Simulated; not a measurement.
# Heat carried by phonons in CsSnBr3 (Pm-3m), part 2 of 3

Wanted: κ(T), lifetimes and mean free paths for CsSnBr3. The starting cell is a computed one from a database.

DFT PBEsol, scalar-relativistic, plane waves, PAW.

So far. Step 2 (Probe on a coarse mesh): The start is under -0.62 GPa at this level and looks like an insulator or semiconductor on this mesh. Step 4 (Tight relaxation): The residual pressure is -3.8e-5 GPa, small enough for phonons. The relaxed cell has a = 5.765 Å (conventional setting).

### 5. A first look at the harmonic spectrum

Third-order constants cost many supercell runs, so a linear-response run first checks that the crystal is harmonically stable.

Input file input.yaml:

```yaml
crystal:
  lattice:
    - [5.7652902595, 0.0, 0.0]
    - [0.0, 5.7652902595, 0.0]
    - [0.0, 0.0, 5.7652902595]
  atoms:
    - { symbol: Cs, position: [0.0, 0.0, 0.0] }
    - { symbol: Sn, position: [0.5, 0.5, 0.5] }
    - { symbol: Br, position: [0.5, 0.0, 0.5] }
    - { symbol: Br, position: [0.5, 0.5, 0.0] }
    - { symbol: Br, position: [0.0, 0.5, 0.5] }
kpoints:
  mp_grid: { grid: [4, 4, 4] }
hamiltonian:
  xc: pbesol
scf:
  occupations: { method: gaussian, width: 0.02 }
output:
  eigenvalues: true
phonons:
  method: dfpt
  qmesh: [2, 2, 2]
  temperatures: { t_max: 1000, t_step: 50 }
  qpath:
    path:
      - [[0.0, 0.0, 0.0], [0.0, 0.5, 0.0], [0.5, 0.5, 0.0], [0.0, 0.0, 0.0], [0.5, 0.5, 0.5], [0.0, 0.5, 0.0]]
      - [[0.5, 0.5, 0.5], [0.5, 0.5, 0.0]]
    npoints: 10
```

The run is started by

```console
> dft run input.yaml --threads 8 --pin off --max-ram 16384MiB --backend cpu --events-out ev --progress --plain --runs-dir out
```

Numbers of over 12 decimals in the logs are rounded to 6 here.

Log:

```text
[...]
Crystal: 5 atoms, lattice volume = 191.630 Å³
Basis set: ecut = 420 eV, 3743 PW (Γ), exchange–correlation on 80×80×80 points (8 copies of the dense FFT grid, shifted against one another)
Bands: 27, of which v1, the nominal top of the filled ones, is band 22 counted from 1 (21 counted from 0)
Symmetry: 48 space group operations
k-points: 10 of 64
[...]
SCF iter   1: F=—  HF=-19750.999295 eV  |F-HF|=—  |Δ(HF+E_count)|=         —  Δρ=1.74e-3  dr2=7.90e-3  ethr=1.77e-3  ⟨swp⟩=8.2  Hψ=1429  notcnv=0
[...]
SCF iter  10: F=-19750.997736 eV  HF=-19750.997736 eV  |F-HF|=3.64e-12  |Δ(HF+E_count)|=  9.82e-11  Δρ=2.50e-8  dr2=1.64e-12  ethr=1.00e-12  ⟨swp⟩=12.3  Hψ=1534  notcnv=0
SCF 1 converged in 10 iterations: F = -19750.997736 eV  dr2 = 1.64e-12
[...]
SCF iter   4: F=-19750.997736 eV  HF=-19750.997736 eV  |F-HF|=3.64e-12  |Δ(HF+E_count)|=  1.82e-11  Δρ=1.03e-7  dr2=9.50e-12  ethr=1.00e-12  ⟨swp⟩=2.5  Hψ=757  notcnv=0
SCF 2 converged in 4 iterations: F = -19750.997736 eV  dr2 = 9.50e-12
k-points: 18 of 64 (irreducible under 8 space group operations, time reversal used)
[...]
SCF iter   3: F=-19750.997736 eV  HF=-19750.997736 eV  |F-HF|=3.27e-11  |Δ(HF+E_count)|=  1.46e-11  Δρ=2.22e-7  dr2=4.96e-11  ethr=1.00e-12  ⟨swp⟩=10.6  Hψ=1961  notcnv=0
SCF 3 converged in 3 iterations: F = -19750.997736 eV  dr2 = 4.96e-11
NSCF: frozen V_eff on 4 k-points
DFPT response loops at Γ: preconditioner auto → Resta (q_TF=auto, 2.135 Å⁻¹)  ε∞=16.9 (no band partly filled); β = 1.00, the filter's whole step (`scf.mixing.beta` (0.50) is not read by the response loops at its default; to damp them type it under 1.00, their step now; it binds the ground state too); Broyden in place of MSR1
── the response to a field inside a basis, on 10×10×10 k-points: an SCF that follows is theirs, and a resumed run solves both again ──
Bands: 23, of which v1, the nominal top of the filled ones, is band 22 counted from 1 (21 counted from 0)
k-points: 35
[...]
Eigensolver: Dense (35 Hₖ)
SCF iter   1: F=—  HF=-19751.058923 eV  |F-HF|=—  |Δ(HF+E_count)|=         —  Δρ=9.02e-4  dr2=1.61e-3  ethr=1.00e-1
[...]
SCF iter   5: F=-19751.058498 eV  HF=-19751.058498 eV  |F-HF|=1.55e-8  |Δ(HF+E_count)|=   1.92e-7  Δρ=3.56e-6  dr2=6.32e-8  ethr=2.61e-9
SCF 1 converged in 5 iterations: F = -19751.058498 eV  dr2 = 6.32e-8
[...]
WARN: eigensolver did not converge in 2 slots of this pass, the one above among them; of largest residual over every band (k=8): 1 band(s) unlocked (lowest unlocked band 26, counted from 0; max residual 5.35e-5 eV among the unlocked bands, 5.35e-5 eV over every band); of lowest unlocked band (k=4): band 26
[...]
DFPT response loops at q = (0, 0, 0) (fractional): preconditioner auto → Resta (q_TF=auto, 2.135 Å⁻¹)  ε∞=16.9 (no band partly filled); β = 1.00, the filter's whole step (`scf.mixing.beta` (0.50) is not read by the response loops at its default; to damp them type it under 1.00, their step now; it binds the ground state too); Broyden in place of MSR1
[...]
SCF converged after 10 iterations
Free energy (F): -19750.997736 eV
[...]
Internal energy: -19750.997736 eV  (E = F + TS)
E sigma→0 (E₀):  -19750.997736 eV
Fermi energy:    5.114420 eV
[...]
--- Band table (eV; the first three rows and the last of 10) ---
  k-point 0: bands = [... 18 lower, 1.7065, 1.8613, 1.8613, 1.8613, 6.9003, 7.9199, 7.9199, 8.5621, ... 1 higher]
  k-point 1: bands = [... 18 lower, 1.6273, 1.7849, 1.7849, 1.9912, 7.5236, 8.1137, 8.3360, 8.4092, ... 1 higher]
  k-point 2: bands = [... 18 lower, 1.5524, 1.7239, 1.7239, 2.8623, 6.2999, 8.4114, 9.0005, 9.0510, ... 1 higher]
  k-point 9: bands = [... 18 lower, 2.2503, 2.2503, 2.2503, 5.0103, 5.2206, 5.2206, 5.2206, 8.4001, ... 1 higher]
--- Phonons (Γ-DFPT): 4 representative perturbations + reference (Σ response iterations 12) ---
  ASR residual: 4.683e-5 → 0.000e0 eV/Å²; symmetrization residual: 3.088e-5 eV/Å²
  ASR residual per site (eV/Å²): 1.94e-5 4.68e-5 1.68e-5 1.68e-5 1.68e-5
  Γ frequencies (cm⁻¹): -57.98 -57.98 -57.98 0.00 0.00 0.00 10.00 10.00 10.00 17.52 17.52 17.52 55.55 55.55 55.55
  Unit cell's response to a homogeneous field: 3 representative field directions (Σ response iterations 18)
  ε∞ (high-frequency dielectric tensor):
        8.566611     0.000000    -0.000000
        0.000000     8.566611     0.000000
       -0.000000     0.000000     8.566611
  ε⁰ (static dielectric tensor): not given — the deck does not say what the cell's rigid motions are, and on a molecule in a box or a wire the rigid rotations would enter the sum over the modes at Γ. For a crystal or a slab, whose only rigid motions are the translations, set phonons.rigid_motions: translations.
  Born effective charges Z* (e; rows j = field, columns β = displacement):
    site 0:
         1.33627    0.00000   -0.00000
         0.00000    1.33627    0.00000
         0.00000    0.00000    1.33627
    site 1:
         5.14439    0.00000   -0.00000
        -0.00000    5.14439    0.00000
         0.00000    0.00000    5.14439
    site 2:
        -0.56126   -0.00000   -0.00000
        -0.00000   -5.35815    0.00000
         0.00000    0.00000   -0.56126
    site 3:
        -0.56126   -0.00000    0.00000
         0.00000   -0.56126    0.00000
         0.00000    0.00000   -5.35815
    site 4:
        -5.35815    0.00000   -0.00000
        -0.00000   -0.56126    0.00000
        -0.00000    0.00000   -0.56126
  Z* charge neutrality: 2.019e-5 e pre-enforcement
  solved inside a basis spanned on the 4×4×4 k-mesh, on 10×10×10 k-points transformed towards the longest dipole: ε∞ is read to err by 3.0e-2, Z* by 2.4e-2 e; Z* is corrected for what the basis lacks
  optical modes at Γ without the LO–TO term, one row a degenerate level:
      ω (cm⁻¹)  modes    IR ((D/Å)²/amu)
        -57.98      3             4.2445
         10.00      3             0.0000
         17.52      3             3.4058
         55.55      3            34.1235
  optical modes at Γ + LO–TO along q̂ = [1.0000, 0.0000, 0.0000]:
      ω (cm⁻¹)  modes    IR ((D/Å)²/amu)
        -57.98      2             2.8296
        -53.80      1             0.0858
         10.00      3             0.0000
         17.52      2             2.2705
         23.24      1             0.0260
         55.55      2            22.7490
        143.10      1            13.8127
  optical modes at Γ + LO–TO along q̂ = [0.0000, 1.0000, 0.0000]:
      ω (cm⁻¹)  modes    IR ((D/Å)²/amu)
        -57.98      2             2.8296
        -53.80      1             0.0858
         10.00      3             0.0000
         17.52      2             2.2705
         23.24      1             0.0260
         55.55      2            22.7490
        143.10      1            13.8127
  optical modes at Γ + LO–TO along q̂ = [0.0000, 0.0000, 1.0000]:
      ω (cm⁻¹)  modes    IR ((D/Å)²/amu)
        -57.98      2             2.8296
        -53.80      1             0.0858
         10.00      3             0.0000
         17.52      2             2.2705
         23.24      1             0.0260
         55.55      2            22.7490
        143.10      1            13.8127
--- Phonons (arbitrary-q DFPT): 4 irreducible q on the 2×2×2 mesh ---
  q = [0.0000, 0.0000, 0.0000] (star 1, of the zone-centre solve; hermiticity 7.13e-5, symmetrization 3.64e-11): -57.98 -57.98 -57.98 -0.00 0.00 0.00 10.00 10.00 10.00 17.52 17.52 17.52 55.55 55.55 55.55
  q = [0.0000, 0.0000, -0.5000] (star 3, 9 solved perturbations in 216 linear systems a pass and spin channel, the states on 27 of 64 k-point pairs; hermiticity 1.46e-6, symmetrization 4.69e-8): 8.30 8.30 12.26 12.26 28.03 28.03 28.36 30.56 30.56 36.62 37.39 60.95 60.95 121.99 153.00
[...]
sum rule: each row above includes the acoustic sum rule's correction from the zone centre's row sums; it moved no ω² by more than (0.33 cm⁻¹)²
  mesh force constants: q→R imaginary residual 7.19e-18; ASR residual 4.683e-5 → 0.000e0 eV/Å²; symmetrization residual 6.217e-15 eV/Å²
  interpolated dispersion: 63 rows × 15 modes
  density of states and harmonic sums: on the 12×12×12 q-mesh, interpolated from the force constants of a 2×2×2 supercell (with the dipole–dipole term)
  largest difference from the sums on the solved wave vectors: F 3.43e-1 eV, S 4.01e-4 and C_V 7.69e-5 eV/K
  zero-point energy: 0.047062 eV/cell   skipped modes (ω ≤ 0): 185, of them read as no rigid motion or as one in doubt: 182 (2.167e0 modes/cell left out, lowest -57.98 cm⁻¹)   left out of the sums: 1.45e-1 of the cell's modes: C_V's classical limit lies that fraction below 3 k_B per atom; for a crystal, a wire or a layer, F and S can be off by more, and a phonons.interpolated_qmesh denser along its periods is the remedy for the sampling
```

Wall time 76 s (8 threads of Arm Neoverse V1, shared host); peak memory 1.1 GiB; 9 min of CPU time.

This step gave:

```yaml
gap_on_the_k_mesh: 0.2104 eV
lowest_frequency_on_the_path: -57.98 cm⁻¹
point_group: m-3m
highest_frequency: 160.8 cm⁻¹
```

LO-TO term included. The phonon branches at the labelled points (cm⁻¹):

```tsv
point	branch 1	branch 2	branch 3	branch 4	branch 12	branch 13	branch 14	branch 15
Γ	-58	-58	-54	0	23	56	56	143
halfway	-40	-40	-17	10	58	58	81	150
X	8	8	12	12	61	61	122	153
halfway	-18	12	14	17	90	108	121	154
M	-29	11	11	15	122	122	138	157
halfway	-24	-23	12	16	84	87	96	146
Γ	-58	-58	-54	0	23	56	56	143
halfway	-20	-20	-12	17	89	99	99	145
R	-29	-29	-29	15	123	137	137	161
halfway	-20	-16	-13	16	102	114	122	154
X	8	8	12	12	61	61	122	153
jump to R	-29	-29	-29	15	123	137	137	161
halfway	-29	-19	-19	15	122	122	137	158
M	-29	11	11	15	122	122	138	157
```

The phonon density of states has structure finer than the step of the table below, so its rows give means over 5 cm⁻¹, whole bins alone (the curve runs from -59 to 161 cm⁻¹). Peaks (cm⁻¹: height): -21.0: 0.117, 15.0: 0.462, 119.0: 0.119, 153.0: 0.140.

Tetrahedra on 12 12 12, mean over bins of 2 cm⁻¹. The phonon density of states by wavenumber; means over each step:

```tsv
wavenumber (cm⁻¹)	phonon density of states (1/cm⁻¹/cell)
-55	0.00208
-50	0.00520
-45	0.00836
-40	0.0109
-35	0.0140
-30	0.0321
-25	0.0931
-20	0.103
-15	0.0626
-10	0.0477
-5	0.0371
0	0.0352
5	0.0409
10	0.107
15	0.322
20	0.224
25	0.132
30	0.128
35	0.142
40	0.127
45	0.121
50	0.106
55	0.0634
60	0.0527
65	0.0783
70	0.0625
75	0.0451
80	0.0460
85	0.0515
90	0.0493
95	0.0443
100	0.0456
105	0.0576
110	0.0595
115	0.0650
120	0.0999
125	0.0357
130	0.0210
135	0.0195
140	0.00408
145	0.0366
150	0.0752
155	0.0766
```

Born charge (rows field, columns displacement) (e), principal values of the symmetric part by kind of site:

```tsv
atom	atoms with these values	low	middle	high	mean
Cs1	1	1.34	1.34	1.34	1.34
Sn2	1	5.14	5.14	5.14	5.14
Br3	3	-5.36	-0.56	-0.56	-2.16
```

In full for Br3:

```
-0.56  0.00  0.00
 0.00 -5.36  0.00
 0.00  0.00 -0.56
```

ε∞:

```
8.57 0.00 0.00
0.00 8.57 0.00
0.00 0.00 8.57
```

The lowest solved frequency is -58.0 cm⁻¹, so the cell is unstable here and gives no valid free energy.

(Continued in part 3 of 3.)

[Logs are printed without paths, hosts, clocks, repeated set-up lines and the standing remarks that a program may print on its own settings, such as how far it seeks lower states.]

[Hosts, paths, dates, database ids (printed as entryN), source tags and the programs' standing remarks are cut or masked in the printed files.]

[A step with changed settings may run another functional than the one named; its input shows which.]
